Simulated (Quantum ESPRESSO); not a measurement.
# Bands by layer and vacuum level of monolayer T-SnSe2, strain +1 %, part 4 of 5

Aim: the bands that angle-resolved photoemission would see on monolayer T-SnSe2, strain +1 %, and the vacuum level. Spin–orbit coupling is left out of the bands unless a step names it.

Quantum ESPRESSO 7.5; DFT, PBEsol, plane waves, ultrasoft GBRV pseudopotentials, scalar-relativistic.

So far, gap on the k-mesh (eV): step 3 (relaxing the atoms) 0.803; step 4 (self-consistent run) 0.805.

## 6. Bands by layer

The bands are solved at chosen points on the fixed potential, and their plane-wave coefficients give each state's share by layer.

bands.in

```
&control
  calculation = 'bands'
  prefix = 'pes'
  outdir = './tmp'
  pseudo_dir = './pp'
  verbosity = 'high'
/
&system
  ibrav = 0
  nat = 3
  ntyp = 2
  ecutwfc = 40.0
  ecutrho = 200.0
  occupations = 'smearing'
  nbnd = 21
  smearing = 'fd'
  degauss = 0.00147
/
&electrons
  conv_thr = 1.8e-08
  mixing_beta = 0.3
  electron_maxstep = 120
  mixing_mode = 'local-TF'
  diago_full_acc = .true.
/
ATOMIC_SPECIES
Se 78.9710 se_pbesol_v1.uspp.F.UPF
Sn 118.7100 sn_pbesol_v1.4.uspp.F.UPF
CELL_PARAMETERS angstrom
 3.849110130 0.000000000 0.000000000
 -1.924555060 3.333425600 0.000000000
 0.000000000 0.000000000 18.055729110
ATOMIC_POSITIONS crystal
Se 0.333333330 0.666666670 0.586721700
Sn 0.000000000 0.000000000 0.500000000
Se 0.666666670 0.333333330 0.413278300
K_POINTS crystal
48
 0.33333333 0.33333333 0.00000000 1
 0.31666667 0.31666667 0.00000000 1
 0.30000000 0.30000000 0.00000000 1
 0.28333333 0.28333333 0.00000000 1
 0.26666667 0.26666667 0.00000000 1
 0.25000000 0.25000000 0.00000000 1
 ! [... 40 more points ...]
 0.36666667 0.26666667 0.00000000 1
 0.35000000 0.30000000 0.00000000 1
```

Command:

```bash
OMP_NUM_THREADS=1 mpirun -n 4 pw.x -nk 4 -in bands.in > bands.out
```

What it wrote:

```text
[banner, memory and clock lines left out]
Program PWSCF v.7.5 starts

          URL

     Atomic positions and unit cell read from directory:
     ./tmp/pes.save/

     Message from routine setup:
     using ibrav=0 with symmetry is DISCOURAGED, use correct ibrav instead

     G-vector sticks info

     bravais-lattice index     =            0
     lattice parameter (alat)  =       7.2738  a.u.
     unit-cell volume          =    1563.3735 (a.u.)^3
     number of atoms/cell      =            3
     number of atomic types    =            2
     number of electrons       =        26.00
     number of Kohn-Sham states=           21
     kinetic-energy cutoff     =      40.0000  Ry
     charge density cutoff     =     200.0000  Ry
     Exchange-correlation= SLA  PW   PSX  PSC
                           (   1   4  10   8   0   0   0)

     celldm(1)=   7.273764  celldm(2)=   0.000000  celldm(3)=   0.000000
     celldm(4)=   0.000000  celldm(5)=   0.000000  celldm(6)=   0.000000

     crystal axes: (cart. coord. in units of alat)
               a(1) = (   1.000000   0.000000   0.000000 )
               a(2) = (  -0.500000   0.866025   0.000000 )
               a(3) = (   0.000000   0.000000   4.690884 )

     reciprocal axes: (cart. coord. in units 2 pi/alat)
               b(1) = (  1.000000  0.577351 -0.000000 )
               b(2) = (  0.000000  1.154701  0.000000 )
               b(3) = (  0.000000 -0.000000  0.213179 )

     PseudoPot. # 1 for Se read from file:
     ./pp/se_pbesol_v1.uspp.F.UPF
     Pseudo is Ultrasoft + core correction, Zval =  6.0
     Generated by new atomic code, or converted to UPF format
     Using radial grid of  877 points,  6 beta functions with:
                l(1) =   0
                l(2) =   0
                l(3) =   1
                l(4) =   1
                l(5) =   2
                l(6) =   2
     Q(r) pseudized with  8 coefficients,  rinner =    1.300   1.300   1.300
                                                       1.300   1.300

     PseudoPot. # 2 for Sn read from file:
     ./pp/sn_pbesol_v1.4.uspp.F.UPF
     Pseudo is Ultrasoft + core correction, Zval = 14.0
     Generated by new atomic code, or converted to UPF format
     Using radial grid of  891 points,  6 beta functions with:
                l(1) =   0
                l(2) =   0
                l(3) =   1
                l(4) =   1
                l(5) =   2
                l(6) =   2
     Q(r) pseudized with  8 coefficients,  rinner =    1.350   1.350   1.350
                                                       1.350   1.350

     atomic species   valence    mass     pseudopotential
     Se                6.00    78.97100     Se( 1.00)
     Sn               14.00   118.71000     Sn( 1.00)

     12 Sym. Ops., with inversion, found

                                    s                        frac. trans.

      isym =  1     identity

 cryst.   s( 1) = (     1          0          0      )
                  (     0          1          0      )
                  (     0          0          1      )

 cart.    s( 1) = (  1.0000000  0.0000000  0.0000000 )
                  (  0.0000000  1.0000000  0.0000000 )
                  (  0.0000000  0.0000000  1.0000000 )

      isym =  2     180 deg rotation - cart. axis [1,0,0]

 cryst.   s( 2) = (     1          0          0      )
                  (    -1         -1          0      )
                  (     0          0         -1      )

 cart.    s( 2) = (  1.0000000 -0.0000000  0.0000000 )
                  (  0.0000000 -1.0000000  0.0000000 )
                  (  0.0000000  0.0000000 -1.0000000 )

      isym =  3     120 deg rotation - cryst. axis [0,0,1]

 cryst.   s( 3) = (     0          1          0      )
                  (    -1         -1          0      )
                  (     0          0          1      )

 cart.    s( 3) = ( -0.5000000 -0.8660258  0.0000000 )
                  (  0.8660250 -0.5000000  0.0000000 )
                  (  0.0000000  0.0000000  1.0000000 )

      isym =  4     120 deg rotation - cryst. axis [0,0,-1]

 cryst.   s( 4) = (    -1         -1          0      )
                  (     1          0          0      )
                  (     0          0          1      )

 cart.    s( 4) = ( -0.5000000  0.8660258  0.0000000 )
                  ( -0.8660250 -0.5000000  0.0000000 )
                  (  0.0000000  0.0000000  1.0000000 )

      isym =  5     180 deg rotation - cryst. axis [0,1,0]

 cryst.   s( 5) = (    -1         -1          0      )
[...]
cart.    s( 5) = ( -0.5000000 -0.8660258  0.0000000 )
[...]
isym =  6     180 deg rotation - cryst. axis [1,1,0]

 cryst.   s( 6) = (     0          1          0      )
[...]
cart.    s( 6) = ( -0.5000000  0.8660258  0.0000000 )
[...]
isym =  7     inversion

 cryst.   s( 7) = (    -1          0          0      )
[...]
cart.    s( 7) = ( -1.0000000 -0.0000000  0.0000000 )
[...]
isym =  8     inv. 180 deg rotation - cart. axis [1,0,0]

 cryst.   s( 8) = (    -1          0          0      )
[...]
cart.    s( 8) = ( -1.0000000  0.0000000  0.0000000 )
[...]
isym =  9     inv. 120 deg rotation - cryst. axis [0,0,1]

 cryst.   s( 9) = (     0         -1          0      )
[...]
cart.    s( 9) = (  0.5000000  0.8660258  0.0000000 )
[...]
isym = 10     inv. 120 deg rotation - cryst. axis [0,0,-1]

 cryst.   s(10) = (     1          1          0      )
[...]
cart.    s(10) = (  0.5000000 -0.8660258  0.0000000 )
[...]
isym = 11     inv. 180 deg rotation - cryst. axis [0,1,0]

 cryst.   s(11) = (     1          1          0      )
                  (     0         -1          0      )
                  (     0          0          1      )

 cart.    s(11) = (  0.5000000  0.8660258  0.0000000 )
                  (  0.8660250 -0.5000000  0.0000000 )
                  (  0.0000000  0.0000000  1.0000000 )

      isym = 12     inv. 180 deg rotation - cryst. axis [1,1,0]

 cryst.   s(12) = (     0         -1          0      )
                  (    -1          0          0      )
                  (     0          0          1      )

 cart.    s(12) = (  0.5000000 -0.8660258  0.0000000 )
                  ( -0.8660250 -0.5000000  0.0000000 )
                  (  0.0000000  0.0000000  1.0000000 )

   Cartesian axes

     site n.     atom                  positions (alat units)
         1        Se     tau(   1) = (  -0.0000000   0.5773500   2.7522434  )
[...]
k(   10) = (   0.1833333   0.3175428   0.0000000), wk =   0.0416667
        k(   11) = (   0.1666667   0.2886753   0.0000000), wk =   0.0416667
        k(   12) = (   0.1500000   0.2598077   0.0000000), wk =   0.0416667
        k(   13) = (   0.1333333   0.2309402   0.0000000), wk =   0.0416667
        k(   14) = (   0.1166667   0.2020727   0.0000000), wk =   0.0416667
        k(   15) = (   0.1000000   0.1732052   0.0000000), wk =   0.0416667
        k(   16) = (   0.0833333   0.1443376   0.0000000), wk =   0.0416667
[...]
cryst. coord.
[...]
k(   41) = (   0.4666667   0.0666667   0.0000000), wk =   0.0416667
        k(   42) = (   0.4500000   0.1000000   0.0000000), wk =   0.0416667
        k(   43) = (   0.4333333   0.1333333   0.0000000), wk =   0.0416667
        k(   44) = (   0.4166667   0.1666667   0.0000000), wk =   0.0416667
        k(   45) = (   0.4000000   0.2000000   0.0000000), wk =   0.0416667
        k(   46) = (   0.3833333   0.2333333   0.0000000), wk =   0.0416667
        k(   47) = (   0.3666667   0.2666667   0.0000000), wk =   0.0416667
        k(   48) = (   0.3500000   0.3000000   0.0000000), wk =   0.0416667

     Dense  grid:    74733 G-vectors     FFT dimensions: (  36,  36, 160)

     Smooth grid:    53531 G-vectors     FFT dimensions: (  30,  30, 144)

     Dynamical RAM for                 wfc:       2.14 MB

     Dynamical RAM for     wfc (w. buffer):       2.14 MB

     Dynamical RAM for           str. fact:       2.28 MB

     Dynamical RAM for           local pot:       0.00 MB

     Dynamical RAM for          nlocal pot:       5.50 MB

     Dynamical RAM for                qrad:       2.27 MB

     Dynamical RAM for          rho,v,vnew:       8.17 MB

     Dynamical RAM for           G-vectors:       4.68 MB

     Dynamical RAM for          h,s,v(r/c):       0.08 MB

     Dynamical RAM for          <psi|beta>:       0.02 MB

     Dynamical RAM for                 psi:       4.28 MB

     Dynamical RAM for                hpsi:       4.28 MB

     Dynamical RAM for                spsi:       4.28 MB

     Dynamical RAM for      wfcinit/wfcrot:       4.29 MB

     Dynamical RAM for           addusdens:      54.45 MB

     The potential is recalculated from file :
     ./tmp/pes.save/charge-density

     negative rho (up, down):  3.531E-04 0.000E+00
     Starting wfcs are   17 randomized atomic wfcs +    4 random wfcs

     Band Structure Calculation
     Davidson diagonalization with overlap

     Computing kpt #:     1  of    12 on this pool

     Computing kpt #:     2  of    12 on this pool

     Computing kpt #:     3  of    12 on this pool

     Computing kpt #:     4  of    12 on this pool

     Computing kpt #:     5  of    12 on this pool

     Computing kpt #:     6  of    12 on this pool

     Computing kpt #:     7  of    12 on this pool

     Computing kpt #:     8  of    12 on this pool

     Computing kpt #:     9  of    12 on this pool

     Computing kpt #:    10  of    12 on this pool

     Computing kpt #:    11  of    12 on this pool

     Computing kpt #:    12  of    12 on this pool

     ethr =  6.92E-11,  avg # of iterations = 71.4

     End of band structure calculation

          k = 0.3333 0.5774 0.0000 (  6675 PWs)   bands (ev):

   -22.9802 -22.9802 -22.9166 -22.9166 -22.8999 -13.5535 -13.5535  -9.1050
    -5.5860  -5.5860  -5.1850  -2.7040  -2.7040  -0.0175   3.4541   3.4541
     4.7227   6.0822   6.7065   6.7065   6.8436

          k = 0.3167 0.5485 0.0000 (  6675 PWs)   bands (ev):

   -22.9846 -22.9758 -22.9191 -22.9144 -22.8997 -13.6103 -13.5095  -9.0952
    -5.6309  -5.5726  -5.1148  -2.7804  -2.6296  -0.0165   3.3593   3.5387
     4.6940   5.9950   6.5123   6.7899   6.8730

          k = 0.3000 0.5196 0.0000 (  6659 PWs)   bands (ev):

   -22.9883 -22.9716 -22.9213 -22.9132 -22.8990 -13.6863 -13.4742  -9.0624
    -5.7127  -5.5269  -4.9631  -2.8642  -2.5522  -0.0092   3.2473   3.6228
     4.6222   5.8474   6.2511   6.6969   6.9014

          k = 0.2833 0.4907 0.0000 (  6669 PWs)   bands (ev):

   -22.9913 -22.9678 -22.9234 -22.9129 -22.8981 -13.7807 -13.4499  -9.0034
    -5.7771  -5.4558  -4.7804  -2.9477  -2.4780   0.0074   3.1327   3.6954
     4.5211   5.7050   5.9696   6.5007   6.8850

          k = 0.2667 0.4619 0.0000 (  6663 PWs)   bands (ev):

   -22.9935 -22.9644 -22.9251 -22.9132 -22.8973 -13.8917 -13.4384  -8.9174
    -5.8062  -5.3666  -4.5825  -3.0216  -2.4125   0.0328   3.0286   3.7451
     4.3994   5.5862   5.6915   6.2767   6.7685

          k = 0.2500 0.4330 0.0000 (  6659 PWs)   bands (ev):

   -22.9948 -22.9614 -22.9265 -22.9139 -22.8968 -14.0162 -13.4406  -8.8059
    -5.7933  -5.2666  -4.3762  -3.0759  -2.3603   0.0652   2.9439   3.7608
     4.2645   5.4313   5.4979   6.0557   6.5577

          k = 0.2333 0.4041 0.0000 (  6681 PWs)   bands (ev):

   -22.9952 -22.9588 -22.9276 -22.9149 -22.8971 -14.1504 -13.4568  -8.6725
    -5.7358  -5.1624  -4.1658  -3.1013  -2.3248   0.1019   2.8825   3.7335
     4.1235   5.1986   5.4395   5.8511   6.3095

          k = 0.2167 0.3753 0.0000 (  6681 PWs)   bands (ev):

   -22.9947 -22.9567 -22.9282 -22.9159 -22.8980 -14.2904 -13.4860  -8.5225
    -5.6331  -5.0583  -3.9553  -3.0907  -2.3077   0.1412   2.8420   3.6597
     3.9844   4.9999   5.3904   5.6851   6.0579

          k = 0.2000 0.3464 0.0000 (  6681 PWs)   bands (ev):

[...]
3.8566   4.8385   5.2856   5.6205   5.8183

          k = 0.1833 0.3175 0.0000 (  6693 PWs)   bands (ev):

[...]
3.7513   4.7130   5.1139   5.6007   5.6651

          k = 0.1667 0.2887 0.0000 (  6671 PWs)   bands (ev):

[...]
3.6765   4.6138   4.9226   5.4169   5.7633

          k = 0.1500 0.2598 0.0000 (  6673 PWs)   bands (ev):

[...]
3.6272   4.5207   4.7313   5.2863   5.7828

          k = 0.1333 0.2309 0.0000 (  6681 PWs)   bands (ev):

[...]
3.5796   4.4109   4.5472   5.2320   5.6224

          k = 0.1167 0.2021 0.0000 (  6681 PWs)   bands (ev):

[...]
3.4982   4.2854   4.3744   5.2617   5.4516

          k = 0.1000 0.1732 0.0000 (  6691 PWs)   bands (ev):

[...]
3.3573   4.1715   4.2156   5.2874   5.3621

          k = 0.0833 0.1443 0.0000 (  6711 PWs)   bands (ev):

[...]
3.1682   4.0727   4.0860   5.1354   5.5137

[...]
k = 0.4667 0.3464 0.0000 (  6684 PWs)   bands (ev):

[...]
3.7415   3.8579   6.7434   6.7965   7.0749

          k = 0.4500 0.3753 0.0000 (  6692 PWs)   bands (ev):

[...]
3.6921   3.9709   6.7842   6.8340   7.1825

          k = 0.4333 0.4041 0.0000 (  6684 PWs)   bands (ev):

[...]
3.7594   4.1547   6.8363   6.8725   7.2733

          k = 0.4167 0.4330 0.0000 (  6700 PWs)   bands (ev):

[...]
3.8783   4.4056   6.8921   6.9014   7.1755

          k = 0.4000 0.4619 0.0000 (  6682 PWs)   bands (ev):

   -22.9991 -22.9607 -22.9292 -22.9061 -22.8983 -13.7631 -13.4821  -9.0287
    -5.9878  -5.2321  -4.5973  -2.8189  -2.5409  -0.1808   3.3301   3.4261
     4.0818   4.7250   6.9026   6.9343   7.0252

          k = 0.3833 0.4907 0.0000 (  6662 PWs)   bands (ev):

   -22.9944 -22.9655 -22.9260 -22.9086 -22.8988 -13.7110 -13.4823  -9.0533
    -5.8770  -5.3843  -4.7747  -2.8354  -2.5595  -0.0856   3.3074   3.5181
     4.3356   5.1069   6.8507   6.8550   6.9803

          k = 0.3667 0.5196 0.0000 (  6662 PWs)   bands (ev):

   -22.9897 -22.9705 -22.9227 -22.9113 -22.8993 -13.6570 -13.4921  -9.0778
    -5.7577  -5.4947  -4.9563  -2.8154  -2.5921  -0.0371   3.3270   3.5422
     4.5542   5.5283   6.7570   6.7598   6.9657

          k = 0.3500 0.5485 0.0000 (  6666 PWs)   bands (ev):

   -22.9849 -22.9755 -22.9194 -22.9140 -22.8998 -13.6036 -13.5148  -9.0971
    -5.6446  -5.5614  -5.1130  -2.7686  -2.6403  -0.0200   3.3797   3.5181
     4.6845   5.9180   6.6611   6.7427   6.9045

     XML data file, pseudopotentials, collected wavefunctions

                                        0.00s GPU  (     869 calls)
```

It took 44 s on 4 MPI ranks of Arm Neoverse V2, shared host; 2.9 min of CPU time.

A(k,E), total over k along the path and E. Zero: valence-band maximum.

Ten even steps from '_' (0.04 eV⁻¹) to '@' (3.20 eV⁻¹), each cell a mean:
```
**++--::--==++====--::::--::::--****==----======--==****++**
__....::----==++==--++******++++--................--::..____
______________..==++--::::::--::::----------------..________
__________________..--::....----::..________________________
____________________..::----..______________________________
......::::::--------::......::----..____________________....
::::::::......____..::------::....::--..__________..::--::::
______________________......__________::--::::..::--..______
______________________..........________....::::::__________
____............::==++##%%##++==----------------::....______
++++==------++####**##@@@@@@%%**==========++++++******++++++
::::------======--++%%++====######==::..............::::::::
______..::--::..==++..______..----++**==--::::::....________
____::--::..::++==..__________..--..::--++********++--::____
------::--==++--__________________--::__________..--======--
%%**++====--..______________________::--..__________..==**%%
::::::::..____________________________..::--::::::------::::
____________________________________________........________
________________....::::::::::::..__________________________
__________..::--::::..........::::--::..____________________
______..::::..______________________..::--..________________
------::..________________________________::----------------
```
Columns: k along the path (Å⁻¹) from 0 to 2.57; rows upwards: E (eV) from -7.29 to 5.50.

(Part 4 of 5 ends here.)

[Logs are printed without paths, hosts, clocks, repeated set-up lines and the standing remarks that a program may print on its own settings, such as how far it seeks lower states.]

[Hosts, paths, dates, database ids (printed as entryN), source tags and the programs' standing remarks are cut or masked in the printed files.]

[Maps of the electrostatic potential energy from the unnamed code leave out the sawtooth potential of an applied field or a dipole correction, so their vacuum need not be flat; work functions include it.]
